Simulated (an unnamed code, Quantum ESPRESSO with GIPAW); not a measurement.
# BaO: telling polymorphs apart by 17O NMR

All values are calculated: GIPAW with PBEsol, plane-wave PAW files from pslibrary 1.0.0 recipes, without spin-orbit coupling and without the macroscopic shape term, which differs by a few ppm between crystals (Quantum ESPRESSO with GIPAW, a patched development version); field gradients by the unnamed code, PAW set soft_2.

Some cells are computed entries of the Materials Project and may be hypothetical forms.

2 structures of BaO from crystal databases, some of which may be hypothetical or stable only far from ambient conditions:

```
form  space group  atoms in the primitive cell     its edges (Å)       geometry                 O sites
   A     P6_3/mmc                            4  3.82, 3.82, 6.65       as given  bound to Ba6 (2 atoms)
   B       P6_3mc                            4  4.36, 4.36, 6.61  atoms relaxed  bound to Ba4 (2 atoms)
```

One of them gives these 17O lines:

```
σ_iso (ppm)  relative area  span (ppm)  |C_Q| (MHz)   η_Q
     -413.4              1         1.0         0.29  0.00
```

**Question.** Which form is it?

Form B (P6_3mc). The calculated lines of all forms:

```
form  σ_iso (ppm)  relative area  span (ppm)  |C_Q| (MHz)   η_Q
   A       -401.2              1        29.8         0.01  0.00
   B       -413.4              1         1.0         0.29  0.00
```

What tells it apart: from A, the quadrupolar coupling (0.29 against 0.01 MHz, means over sites by area).

Measured cost of this study's runs, whether or not they are used above (PBEsol, BaO, 4 atoms), on shared hosts:

| program | run | k-mesh | cutoff | hardware | wall time |
| --- | --- | --- | --- | --- | --- |
| unnamed code | SCF and fields at the nuclei | 7×7×4 | 420 eV | 4 threads of Intel Xeon Platinum 8488C (Sapphire Rapids) | 1.3 s |
| unnamed code | SCF and fields at the nuclei | 5×5×3 | 420 eV | 2 threads of Arm Neoverse V1 | 2.1 s |

Each time is that of one step. Some steps read the files of earlier runs, which need not all be listed here.

[Logs are printed without paths, hosts, clocks, repeated set-up lines and the standing remarks that a program may print on its own settings, such as how far it seeks lower states.]

[Hosts, paths, dates, database ids (printed as entryN), source tags and the programs' standing remarks are cut or masked in the printed files.]

[This study's Quantum ESPRESSO runs used a patched development version (8.0dev).]
